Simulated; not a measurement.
# AlPO4 (P3_121): V_O (site 2), q = +1

Wanted: the geometry of V_O (site 2) at charge +1 in AlPO4 (P3_121), and the states that it brings. We take a cell of 72 host atoms with 1 O taken out.

Main program and level: unnamed code; plane-wave PAW DFT, PBEsol and LDA; relaxation and single points of a defect supercell at fixed charge in a uniform background.

**1. Set-up**

The cell holds 71 atoms: 12 Al, 12 P and 47 O. Its edges and angles: a = 9.958 Å, b = 9.958 Å, c = 11.022 Å, α = 90.0°, β = 90.0°, γ = 120.0°. It derives from AlPO4 (space group P3_121). Nearest the centre at fractional (0.708, 0.646, 0.398): P60 at 1.54 Å, Al55 at 1.74 Å, O71 at 2.50 Å, O62 at 2.50 Å, O64 at 2.53 Å, O44 at 2.81 Å, O65 at 2.85 Å, O52 at 2.88 Å. The cell carries charge +1.

Structure file:

```xyz
71
Lattice="9.9577 0.0000 0.0000 -4.9788 8.6236 0.0000 0.0000 0.0000 11.0222" Properties=species:S:1:pos:R:3 pbc="T T T"
Al    2.3260    0.0000    3.6741
Al   -1.1630    2.0144    7.3481
Al    1.3264    2.2975    0.0000
P     2.3267    0.0000    9.1851
P    -1.1634    2.0150    1.8370
P     1.3261    2.2968    5.5111
O     0.2493    1.7871    1.2808
O     0.8171    3.6341    4.9548
O    -1.0664    3.2024    8.6289
O     2.7387    2.5247    6.0673
O     3.3066    0.6777    2.3933
O     1.4230    1.1094    9.7414
O     1.3434    1.2550    4.3815
O     3.2202    0.5360    8.0555
O     2.9046    2.5208    0.7074
O    -1.1460    3.0568    2.9666
O     0.7308    3.7758   10.3148
O     0.4151    1.7910    6.6407
Al   -0.1634    4.3118    3.6741
Al   -3.6524    6.3262    7.3481
Al   -1.1630    6.6093    0.0000
P    -0.1627    4.3118    9.1851
P    -3.6528    6.3268    1.8370
P    -1.1634    6.6086    5.5111
O    -2.2402    6.0989    1.2808
O    -1.6723    7.9459    4.9548
O    -3.5558    7.5142    8.6289
O     0.2493    6.8365    6.0673
O     0.8171    4.9895    2.3933
O    -1.0664    5.4212    9.7414
O    -1.1460    5.5668    4.3815
O     0.7308    4.8478    8.0555
O     0.4151    6.8326    0.7074
O    -3.6354    7.3686    2.9666
O    -1.7586    8.0877   10.3148
O    -2.0743    6.1028    6.6407
Al    7.3048    0.0000    3.6741
Al    3.8159    2.0144    7.3481
Al    6.3053    2.2975    0.0000
P     7.3056    0.0000    9.1851
P     3.8155    2.0150    1.8370
P     6.3049    2.2968    5.5111
O     5.2281    1.7871    1.2808
O     5.7960    3.6341    4.9548
O     3.9124    3.2024    8.6289
O     7.7175    2.5247    6.0673
O     8.2854    0.6777    2.3933
O     6.4019    1.1094    9.7414
O     6.3223    1.2550    4.3815
O     8.1991    0.5360    8.0555
O     7.8834    2.5208    0.7074
O     3.8329    3.0568    2.9666
O     5.7097    3.7758   10.3148
O     5.3940    1.7910    6.6407
Al    4.8154    4.3118    3.6741
Al    1.3264    6.3262    7.3481
Al    3.8159    6.6093    0.0000
P     4.8161    4.3118    9.1851
P     1.3261    6.3268    1.8370
P     3.8155    6.6086    5.5111
O     2.7387    6.0989    1.2808
O     3.3066    7.9459    4.9548
O     1.4230    7.5142    8.6289
O     5.2281    6.8365    6.0673
O     5.7960    4.9895    2.3933
O     3.9124    5.4212    9.7414
O     5.7097    4.8478    8.0555
O     5.3940    6.8326    0.7074
O     1.3434    7.3686    2.9666
O     3.2202    8.0877   10.3148
O     2.9046    6.1028    6.6407
```

Known beforehand: the electronic dielectric constant, (2.41, 2.41, 2.45), and the static one, 4.71, from a response run on this crystal (DFPT, PBEsol) at that run's own cell.

The cell's shortest repeat is 10.0 Å.

The run is spin-polarised, with the moment locked to 1 μB.

**2. Geometry, PBEsol**

Each atom starts 0.05 Å or so off its site in a random direction. Forces are taken at one point at (¼, ¼, ¼). The cell holds 1 electron fewer than the neutral one, with a uniform background that keeps it neutral on the whole. The electron count is odd, so at least one spin is unpaired; this run locks the moment at 1 μB.

Contents of qp1_M1.relax/input.yaml:

```yaml
crystal:
  lattice:
    - [4.9788425, 3.0e-08, 0.0]
    - [-2.48942127, 4.31180407, 0.0]
    - [0.0, 0.0, 11.02217119]
  atoms:
    - { symbol: Al, position: [0.46717172, 0.0, 0.33333333] }
    - { symbol: Al, position: [0.0, 0.46717172, 0.66666667] }
    - { symbol: Al, position: [0.53282828, 0.53282828, 0.0] }
    - { symbol: P, position: [0.46732054, 0.0, 0.83333333] }
    - { symbol: P, position: [0.0, 0.46732054, 0.16666667] }
    - { symbol: P, position: [0.53267946, 0.53267946, 0.5] }
    - { symbol: O, position: [0.25729462, 0.41445917, 0.11620082] }
    - { symbol: O, position: [0.58554083, 0.84283545, 0.44953416] }
    - { symbol: O, position: [0.15716455, 0.74270538, 0.78286749] }
    - { symbol: O, position: [0.84283545, 0.58554083, 0.55046584] }
    - { symbol: O, position: [0.74270538, 0.15716455, 0.21713251] }
    - { symbol: O, position: [0.41445917, 0.25729462, 0.88379918] }
    - { symbol: O, position: [0.41536402, 0.29106463, 0.3975139] }
    - { symbol: O, position: [0.70893537, 0.12429939, 0.73084723] }
    - { symbol: O, position: [0.87570061, 0.58463598, 0.06418056] }
    - { symbol: O, position: [0.12429939, 0.70893537, 0.26915277] }
    - { symbol: O, position: [0.58463598, 0.87570061, 0.93581944] }
    - { symbol: O, position: [0.29106463, 0.41536402, 0.6024861] }
  supercell: [2, 2, 1]
  defects: [{ vacancy: 66 }]
total_charge: 1
basis:
  ecutwfc: 420
  xc_grid: 2
hamiltonian:
  xc: pbesol
kpoints:
  mp_grid: { grid: [1, 1, 1], shift: [0.25, 0.25, 0.25] }
magnetization:
  spin_polarized: true
  initial_magnetization: 1
  spin_locking: { lock_magnetization: hard }
scf:
  occupations: { method: fixed }
  max_iter: 60
output:
  forces: true
  charged_corrections: { epsilon: [2.41, 2.41, 2.45], static_epsilon: 4.71 }
relax:
  f_tol: 0.02
  max_steps: 80
  random_displacement: { amplitude: 0.05, seed: 1638 }
checkpoint:
  write: "../qp1_M1.relax.run"
  compress: false
  write_wavefunctions: true
  write_every: 100000
```

Command:

```console
> dft run input.yaml --threads 4 --pin off --max-ram 7536MiB --backend cpu --events-out ev --progress --plain --runs-dir out
```

Numbers of over 12 decimals in the logs are rounded to 6 here.

What it wrote:

```text
[... repeated set-up lines and file paths are left out, and long positions are rounded to six places ...]
Engine: dft, x86_64-unknown-linux-gnu
Pseudopotentials: kind: paw
Pseudopotential: Al, paw, valence charge 3, recommended cutoff 420 eV (normal), Al.paw
Pseudopotential: P, paw, valence charge 5, recommended cutoff 420 eV (normal), P.paw
Pseudopotential: O, paw, valence charge 6, recommended cutoff 420 eV (normal), O.paw
Functional definition: PBEsol
  exchange = pbesol_x
  correlation = pbesol_c
Crystal: 71 atoms, lattice volume = 946.487 Å³
Basis set: ecut = 420 eV, 18493 PW (Γ), exchange–correlation on 144×144×150 points (8 copies of the dense FFT grid, shifted against one another)
Bands: 260, of which v1, the nominal top of the filled ones, is band 189 counted from 1 (188 counted from 0)
Symmetry: 1 space group operations
k-points: 1
Non-local potential: Al, projectors of the file, l = 0: 2, l = 1: 2, l = 2: 1
Non-local potential: P, projectors of the file, l = 0: 2, l = 1: 2, l = 2: 2
Non-local potential: O, projectors of the file, l = 0: 2, l = 1: 2, l = 2: 1
PAW form: soft (Blöchl's): semilocal exchange-correlation on the pseudo side does not see the compensation charge
PAW frozen core: Al, regenerated for the run's functional, and the local potential with it (the file was generated under x = pbe(κ = 0.804, μ = 0.219515), c = pbe(β = 0.066725))
PAW frozen core: P, regenerated for the run's functional, and the local potential with it (the file was generated under x = pbe(κ = 0.804, μ = 0.219515), c = pbe(β = 0.066725))
PAW frozen core: O, regenerated for the run's functional, and the local potential with it (the file was generated under x = pbe(κ = 0.804, μ = 0.219515), c = pbe(β = 0.066725))
PAW one-centre angular grid: Al, 110 points (default); XC on 64 Gauss nodes
PAW one-centre angular grid: P, 110 points (default); XC on 64 Gauss nodes
PAW one-centre angular grid: O, 110 points (default); XC on 64 Gauss nodes
Initial density: superposition of atomic densities (chi_scale 0.1, normalization cell, long waves kept (reshape's long-wave potential 0.18 eV rms))
Starting moments: Σ|m| = 1 μB on 71 of 71 sites
Initial wavefunctions: pseudopotential atomic-orbital guess
Functional: x = pbesol(κ = 0.804, μ = 0.123457), c = pbesol(β = 0.046)
SCF iter   1: F=—  HF=-41640.608163 eV  |F-HF|=—  |Δ(HF+E_count)|=         —  Δρ=6.20e-2 (↑6.10e-2 ↓6.20e-2)  dr2=1.31e2  dr2_m=2.12e-1  M=1.000 μB ∫|m|=1.044 μB  β_m=0.30  ethr=3.10e-3  ⟨swp⟩=5.0  Hψ=1708  notcnv=0  defer=134
preconditioner: auto → Resta (q_TF=auto, 2.340 Å⁻¹)  ε∞=2.8  [insulator: Δε(μ)=2.352 eV  Ē_g=17.689 eV  n_scr=212 (ndim 8)  ℏωp=23.4 eV  f_vac=0.015  ε∞_Penn≈2.8]
spin=Collinear: Resta preconditioning applied to the charge; magnetization (m = ρ↑ − ρ↓) channel mixes plain (no charge-response kernel on spin).
SCF iter   2: F=—  HF=-41608.649151 eV  |F-HF|=—  |Δ(HF+E_count)|=    3.20e1  Δρ=2.83e-2 (↑2.77e-2 ↓2.83e-2)  dr2=2.66e1  dr2_m=1.00e-1  M=1.000 μB ∫|m|=1.033 μB  β_m=0.41  ethr=3.10e-3  ⟨swp⟩=3.5  Hψ=931  notcnv=0  defer=138
SCF iter   3: F=—  HF=-41602.220892 eV  |F-HF|=—  |Δ(HF+E_count)|=    6.43e0  Δρ=1.26e-2 (↑1.25e-2 ↓1.26e-2)  dr2=2.79e0  dr2_m=1.60e-2  M=1.000 μB ∫|m|=1.024 μB  β_m=0.67  ethr=3.10e-3  ⟨swp⟩=3.5  Hψ=832  notcnv=0  defer=138
SCF iter   4: F=—  HF=-41602.106436 eV  |F-HF|=—  |Δ(HF+E_count)|=   1.14e-1  Δρ=3.38e-3 (↑2.38e-3 ↓3.38e-3)  dr2=3.03e-1  dr2_m=5.48e-3  M=1.000 μB ∫|m|=1.088 μB  β_m=0.57  ethr=7.40e-4  ⟨swp⟩=3.5  Hψ=755  notcnv=0  defer=139
SCF iter   5: F=—  HF=-41602.077500 eV  |F-HF|=—  |Δ(HF+E_count)|=   2.89e-2  Δρ=8.23e-4 (↑8.02e-4 ↓8.23e-4)  dr2=2.38e-2  dr2_m=1.26e-4  M=1.000 μB ∫|m|=1.054 μB  β_m=0.69  ethr=8.04e-5  ⟨swp⟩=4.0  Hψ=851  notcnv=0  defer=139
SCF iter   6: F=—  HF=-41602.103421 eV  |F-HF|=—  |Δ(HF+E_count)|=   2.59e-2  Δρ=4.44e-4 (↑3.77e-4 ↓4.44e-4)  dr2=5.20e-3  dr2_m=7.65e-5  M=1.000 μB ∫|m|=1.055 μB  β_m=0.74  ethr=6.32e-6  ⟨swp⟩=3.5  Hψ=895  notcnv=0  defer=139
SCF iter   7: F=—  HF=-41602.108773 eV  |F-HF|=—  |Δ(HF+E_count)|=   5.35e-3  Δρ=2.37e-4 (↑1.84e-4 ↓2.37e-4)  dr2=1.43e-3  dr2_m=2.90e-5  M=1.000 μB ∫|m|=1.056 μB  β_m=0.71  ethr=1.38e-6  ⟨swp⟩=3.0  Hψ=771  notcnv=0  defer=139
SCF iter   8: F=—  HF=-41602.109278 eV  |F-HF|=—  |Δ(HF+E_count)|=   5.05e-4  Δρ=1.19e-4 (↑8.63e-5 ↓1.19e-4)  dr2=3.50e-4  dr2_m=6.52e-6  M=1.000 μB ∫|m|=1.057 μB  β_m=0.65  ethr=3.78e-7  ⟨swp⟩=3.0  Hψ=901  notcnv=0  defer=139
SCF iter   9: F=—  HF=-41602.109371 eV  |F-HF|=—  |Δ(HF+E_count)|=   9.26e-5  Δρ=3.97e-5 (↑2.57e-5 ↓3.97e-5)  dr2=4.01e-5  dr2_m=1.29e-6  M=1.000 μB ∫|m|=1.057 μB  β_m=0.67  ethr=9.28e-8  ⟨swp⟩=2.5  Hψ=766  notcnv=0  defer=139
SCF iter  10: F=—  HF=-41602.109397 eV  |F-HF|=—  |Δ(HF+E_count)|=   2.58e-5  Δρ=2.07e-5 (↑1.52e-5 ↓2.07e-5)  dr2=1.18e-5  dr2_m=2.34e-7  M=1.000 μB ∫|m|=1.057 μB  β_m=0.62  ethr=2.65e-9  ⟨swp⟩=4.5  Hψ=1475  notcnv=0
SCF iter  11: F=-41602.109405 eV  HF=-41602.109403 eV  |F-HF|=1.44e-6  |Δ(HF+E_count)|=   6.41e-6  Δρ=6.24e-6 (↑5.10e-6 ↓6.24e-6)  dr2=1.21e-6  dr2_m=2.28e-8  M=1.000 μB ∫|m|=1.057 μB  ethr=2.65e-9  ⟨swp⟩=3.5  Hψ=1283  notcnv=0
SCF 1 converged in 11 iterations: F = -41602.109405 eV  dr2 = 1.21e-6
  greatest PAW one-centre occupation: 0.870 electrons in one spin orbital (limit 2), on the O atom at site 61 (counted from 0), in its partial waves of l = 0
relax step   1: F+E_penalty+E_count = -41602.10940450 eV  Δ(F+E_penalty+E_count) = +0.000e0 eV  max|allowed force component| = 4.699e0 eV/Å  Δτ_max = 0.0000 Å  (11 SCF iters, dr2 threshold 1.00e-5 eV, accepted)
[... the SCF cycles and remarks between the steps are left out from here to the last step ...]
relax step   2: F+E_penalty+E_count = -41603.96652533 eV  Δ(F+E_penalty+E_count) = -1.857e0 eV  max|allowed force component| = 2.918e0 eV/Å  Δτ_max = 0.0479 Å  (6 SCF iters, dr2 threshold 1.00e-4 eV, accepted)
relax step   3: F+E_penalty+E_count = -41605.33245348 eV  Δ(F+E_penalty+E_count) = -1.366e0 eV  max|allowed force component| = 5.304e-1 eV/Å  Δτ_max = 0.1610 Å  (7 SCF iters, dr2 threshold 1.00e-4 eV, accepted)
relax step   4: F+E_penalty+E_count = -41605.45669954 eV  Δ(F+E_penalty+E_count) = -1.242e-1 eV  max|allowed force component| = 5.249e-1 eV/Å  Δτ_max = 0.2000 Å  (7 SCF iters, dr2 threshold 1.76e-5 eV, accepted)
relax step   5: F+E_penalty+E_count = -41605.40502794 eV  Δ(F+E_penalty+E_count) = +5.167e-2 eV  max|allowed force component| = 1.112e0 eV/Å  Δτ_max = 0.2000 Å  (8 SCF iters, dr2 threshold 1.72e-5 eV, rejected (line search))
relax step   6: F+E_penalty+E_count = -41605.49705061 eV  Δ(F+E_penalty+E_count) = -4.035e-2 eV  max|allowed force component| = 2.033e-1 eV/Å  Δτ_max = 0.1000 Å  (9 SCF iters, accepted)
relax step   7: F+E_penalty+E_count = -41605.50556505 eV  Δ(F+E_penalty+E_count) = -8.514e-3 eV  max|allowed force component| = 5.398e-2 eV/Å  Δτ_max = 0.0650 Å  (6 SCF iters, dr2 threshold 6.20e-6 eV, accepted)
relax step   8: F+E_penalty+E_count = -41605.50743588 eV  Δ(F+E_penalty+E_count) = -1.871e-3 eV  max|allowed force component| = 3.492e-2 eV/Å  Δτ_max = 0.0291 Å  (8 SCF iters, accepted)
relax step   9: F+E_penalty+E_count = -41605.50814385 eV  Δ(F+E_penalty+E_count) = -7.080e-4 eV  max|allowed force component| = 2.165e-2 eV/Å  Δτ_max = 0.0168 Å  (7 SCF iters, accepted)
SCF iter   1: F=—  HF=-41605.509959 eV  |F-HF|=—  |Δ(HF+E_count)|=         —  Δρ=3.04e-4 (↑3.03e-4 ↓3.04e-4)  dr2=1.75e-3  dr2_m=9.06e-5  M=1.000 μB ∫|m|=1.038 μB  β_m=0.30  ethr=4.92e-6  ⟨swp⟩=6.0  Hψ=1134  notcnv=0  defer=139
SCF iter   2: F=—  HF=-41605.509836 eV  |F-HF|=—  |Δ(HF+E_count)|=   1.23e-4  Δρ=2.16e-4 (↑2.16e-4 ↓2.15e-4)  dr2=8.76e-4  dr2_m=4.68e-5  M=1.000 μB ∫|m|=1.038 μB  β_m=0.65  ethr=4.65e-7  ⟨swp⟩=2.0  Hψ=632  notcnv=0  defer=139
SCF iter   3: F=—  HF=-41605.509768 eV  |F-HF|=—  |Δ(HF+E_count)|=   6.76e-5  Δρ=4.38e-5 (↑4.38e-5 ↓4.34e-5)  dr2=5.24e-5  dr2_m=4.99e-7  M=1.000 μB ∫|m|=1.037 μB  β_m=0.58  ethr=2.32e-7  ⟨swp⟩=3.0  Hψ=765  notcnv=0  defer=139
SCF iter   4: F=—  HF=-41605.508562 eV  |F-HF|=—  |Δ(HF+E_count)|=   1.21e-3  Δρ=1.41e-5 (↑1.41e-5 ↓1.34e-5)  dr2=6.33e-6  dr2_m=1.15e-7  M=1.000 μB ∫|m|=1.037 μB  β_m=0.78  ethr=1.39e-8  ⟨swp⟩=2.5  Hψ=944  notcnv=0  defer=137
SCF iter   5: F=—  HF=-41605.508566 eV  |F-HF|=—  |Δ(HF+E_count)|=   3.23e-6  Δρ=4.77e-6 (↑4.77e-6 ↓4.54e-6)  dr2=7.88e-7  dr2_m=1.12e-8  M=1.000 μB ∫|m|=1.037 μB  β_m=0.77  ethr=1.68e-9  ⟨swp⟩=2.5  Hψ=749  notcnv=0  defer=137
SCF iter   6: F=—  HF=-41605.508566 eV  |F-HF|=—  |Δ(HF+E_count)|=   3.31e-7  Δρ=2.86e-6 (↑2.74e-6 ↓2.86e-6)  dr2=2.40e-7  dr2_m=4.06e-9  M=1.000 μB ∫|m|=1.037 μB  β_m=0.73  ethr=2.09e-10  ⟨swp⟩=3.0  Hψ=915  notcnv=0  defer=137
iter 7 did not close the SCF: its close was put off for a magnetic moment that had not settled (scf_convergence_deferred on its scf_iter line)
SCF iter   7: F=-41605.508566 eV  HF=-41605.508566 eV  |F-HF|=1.46e-8  |Δ(HF+E_count)|=   3.80e-8  Δρ=9.65e-7 (↑9.65e-7 ↓8.77e-7)  dr2=3.15e-8  dr2_m=8.20e-10  M=1.000 μB ∫|m|=1.037 μB  β_m=0.78  ethr=2.65e-11  ⟨swp⟩=4.5  Hψ=1528  notcnv=0
SCF iter   8: F=-41605.508566 eV  HF=-41605.508566 eV  |F-HF|=1.20e-9  |Δ(HF+E_count)|=   2.53e-8  Δρ=3.66e-7 (↑3.53e-7 ↓3.66e-7)  dr2=4.71e-9  dr2_m=5.05e-11  M=1.000 μB ∫|m|=1.037 μB  ethr=8.34e-12  ⟨swp⟩=2.0  Hψ=1433  notcnv=0
SCF 10 converged in 8 iterations: F = -41605.508566 eV  dr2 = 4.71e-9
relax step  10: F+E_penalty+E_count = -41605.50856596 eV  Δ(F+E_penalty+E_count) = -4.221e-4 eV  max|allowed force component| = 1.433e-2 eV/Å  Δτ_max = 0.0170 Å  (8 SCF iters, accepted)
NSCF: frozen V_eff on 1 k-points
the band table was solved once a step of the walk had ended and its energy, with any forces and stress, was formed, with the checks that follow a solve (2800 applications of the Hamiltonian). They found nothing against the state; [...]
SCF converged after 8 iterations
Stability checked in part: among states of this total moment the steps that led to this state did not find it unstable. No probe was made; neither looks for a lower state of another moment (fixed_total_moment; see scf.lower_state_search)
Magnetization: 1.0000 μB (189.0000 up, 188.0000 down)
Absolute magnetization: 1.0441 μB (∫|ρ↑−ρ↓|, with the PAW one-centre terms)
Spin contamination: 0.0016 ħ² per cell (⟨S²⟩ above its minimum at these occupations)
Per-site moments (μB) at R_I (Å): [(-6.381809871209993e-6, 0.717141), (1.8866571424826648e-5, 0.718461), (-2.0552215777390033e-7, 0.719769), [... 68 left out ...]
Free energy (F): -41605.508566 eV
Harris-Foulkes:  -41605.508566 eV  (|F-HF|=1.20e-9)
Internal energy: -41605.508566 eV  (E = F + TS)
E sigma→0 (E₀):  -41605.508566 eV
Fermi energy:    2.784219 (↑ 2.784219, ↓ 1.976695) eV
--- Per-component energies (eV) ---
  E_band       = -1874.063906
  E_kinetic    = 9575.984705
  E_local      = -24766.419416  (includes V_loc(G=0)·N_el)
  E_nonlocal   = 2761.597610
  E_hartree    = 8955.918182
  E_xc         = -4648.728968
  E_vxc        = -5495.850663  (∫ρ·V_xc dr)
  E_paw        = -19306.980792  (= ΣΔE_a)
  E_vpaw       = -1861.332616  (= ΣTr[D̂ρ^β])
  E_aug_tail   = 0.118745  (compensation charges beyond the density's cutoff)
  E_ewald      = -14179.439983
  E_core_change = 2.441353  (= ΣΔE_core)
  E_smearing   = -0.000000  (= −TS)
  E_closure    = -0.000000  (closes the sum)
  E_deformation_potential = 11.166250  (in the stress; not in F)
  Σ components = -41605.508566   (vs F -41605.508566, Δ=0.00e0)
--- Forces (eV/Å), atoms counted from 1 ---
  atom   1  Al     0.00209212     0.00223141    -0.00144524
  atom   2  Al    -0.00044907    -0.00472374    -0.00139001
  [... 41 atoms left out ...]
  atom  44  O     -0.00468269     0.01377831     0.00853458
  [... 7 atoms left out ...]
  atom  52  O     -0.00797921     0.00387716     0.01155549
  [... 2 atoms left out ...]
  atom  55  Al     0.00966156    -0.00166683    -0.00360498
  [... 4 atoms left out ...]
  atom  60  P      0.00055091    -0.00444869    -0.00224582
  atom  61  O      0.00220041    -0.00017283     0.00174018
  atom  62  O      0.00290425     0.00655357    -0.00052487
  [... 1 atom left out ...]
  atom  64  O     -0.00238445    -0.00009581    -0.00323879
  atom  65  O     -0.01181614    -0.00552800     0.00277638
  [... 3 atoms left out ...]
  atom  69  O      0.00416466     0.00045700    -0.00051973
  [... 1 atom left out ...]
  atom  71  O     -0.00298075     0.00297596     0.00224782
  max |Σ_I F_I| component: 2.95e-5 eV/Å
--- Charged-cell corrections in eV (Makov–Payne, q = +1.000 e, ε = 4.710) ---
  F (periodic)     = -41605.508566  (uncorrected; the corrections below are reported, never added to it)
  E_corr1          = +0.440740  (monopole, q²α_M/2εL)
  F Makov-Payne    = -41605.067826  (F + E_corr1; no measured alignment; for a localised charge, not one spread in a band: unchecked)
  no potential alignment in this run, which stands beside a crystal: run the host's input off dft write-host-input, and read the two finished runs by dft place-levels (neither reads a slab, a wire or a sheet, whose cell leaves a vacuum)
--- Band table (eV) ---
  k-point 0 ↑: bands = ["-18.2852", "-18.2056", "-18.1817", "-18.1631", [... 252 left out ...] "13.2616", "13.3084", "13.3667", "13.3948"]
  k-point 0 ↓: bands = ["-18.2774", "-18.1977", "-18.1785", "-18.0321", [... 252 left out ...] "13.2791", "13.3272", "13.3826", "13.4152"]
--- Relaxed structure (10 steps of the walk, 9 accepted, 0 SCFs on fresh bases) ---
  F+E_penalty+E_count = -41605.50856596 eV   max|allowed force component| = 1.433e-2 eV/Å
  atoms:
    - { symbol: Al, position: [0.237998, 0.004436, 0.334799] }
    - { symbol: Al, position: [0.004394, 0.235064, 0.670376] }
    [... 41 atoms left out ...]
    - { symbol: O, position: [0.791347, 0.418719, 0.453796] }
    [... 7 atoms left out ...]
    - { symbol: O, position: [0.558827, 0.354296, 0.267828] }
    [... 2 atoms left out ...]
    - { symbol: Al, position: [0.739125, 0.475291, 0.324757] }
    [... 4 atoms left out ...]
    - { symbol: P, position: [0.769608, 0.762195, 0.501947] }
    - { symbol: O, position: [0.628549, 0.709965, 0.117963] }
    - { symbol: O, position: [0.790957, 0.905470, 0.434688] }
    [... 1 atom left out ...]
    - { symbol: O, position: [0.925087, 0.790677, 0.551262] }
    - { symbol: O, position: [0.871172, 0.592766, 0.221830] }
    [... 3 atoms left out ...]
    - { symbol: O, position: [0.556555, 0.855030, 0.268180] }
    [... 1 atom left out ...]
    - { symbol: O, position: [0.641171, 0.699118, 0.597579] }
```

The job ended after 2.7 min (4 threads of Intel Xeon Platinum 8259CL at 2.50GHz (Skylake/Cascade Lake), shared host; peak memory 2.8 GiB).

Step by step:

| step | energy less that of the first step (eV) | largest force component (eV/Å) |
| --- | --- | --- |
| 1 | 0.0000 | 4.6990 |
| 2 | -1.8571 | 2.9179 |
| 3 | -3.2230 | 0.5304 |
| 4 | -3.3473 | 0.5249 |
| 5 | -3.2956 | 1.1118 |
| 6 | -3.3876 | 0.2033 |
| 7 | -3.3962 | 0.0540 |
| 8 | -3.3980 | 0.0349 |
| 9 | -3.3987 | 0.0216 |
| 10 | -3.3992 | 0.0143 |

Relaxation step 5 was tried and not accepted.

The atoms that moved most (Å, from the sites as typed, ahead of the random displacement, the mean shift of all atoms taken out):

| atom | dx | dy | dz | length |
| --- | --- | --- | --- | --- |
| Al55 | 0.181 | -0.217 | -0.093 | 0.297 |
| O62 | 0.064 | -0.141 | -0.162 | 0.224 |
| O65 | -0.070 | 0.118 | 0.054 | 0.148 |
| P23 | -0.024 | 0.097 | 0.001 | 0.100 |
| O71 | 0.002 | -0.078 | -0.052 | 0.094 |
| O34 | -0.026 | 0.087 | -0.001 | 0.090 |
| P42 | 0.023 | -0.039 | 0.073 | 0.086 |
| Al20 | 0.059 | -0.032 | 0.051 | 0.085 |

The largest force component ends at 0.0143 eV/Å, within the tolerance of 0.02 eV/Å. The energy fell by 3.40 eV, counted from the randomly displaced start.

The atoms nearest to the centre after the run:

| atom | distance (Å) |
| --- | --- |
| P60 | 1.529 |
| Al55 | 2.036 |
| O62 | 2.326 |
| O71 | 2.437 |
| O64 | 2.553 |
| O65 | 2.744 |
| O44 | 2.839 |
| O52 | 2.890 |

(Part 1 of 2 ends here.)

[Logs are printed without paths, hosts, clocks, repeated set-up lines and the standing remarks that a program may print on its own settings, such as how far it seeks lower states.]

[Hosts, paths, dates, database ids (printed as entryN), source tags and the programs' standing remarks are cut or masked in the printed files.]

[A defect's name tells the site on which it was built; relaxed atoms can leave that site.]

[For some hosts the program warned that the k-mesh of the response run may be too coarse for force constants and the static dielectric constant; such warnings are not shown here.]
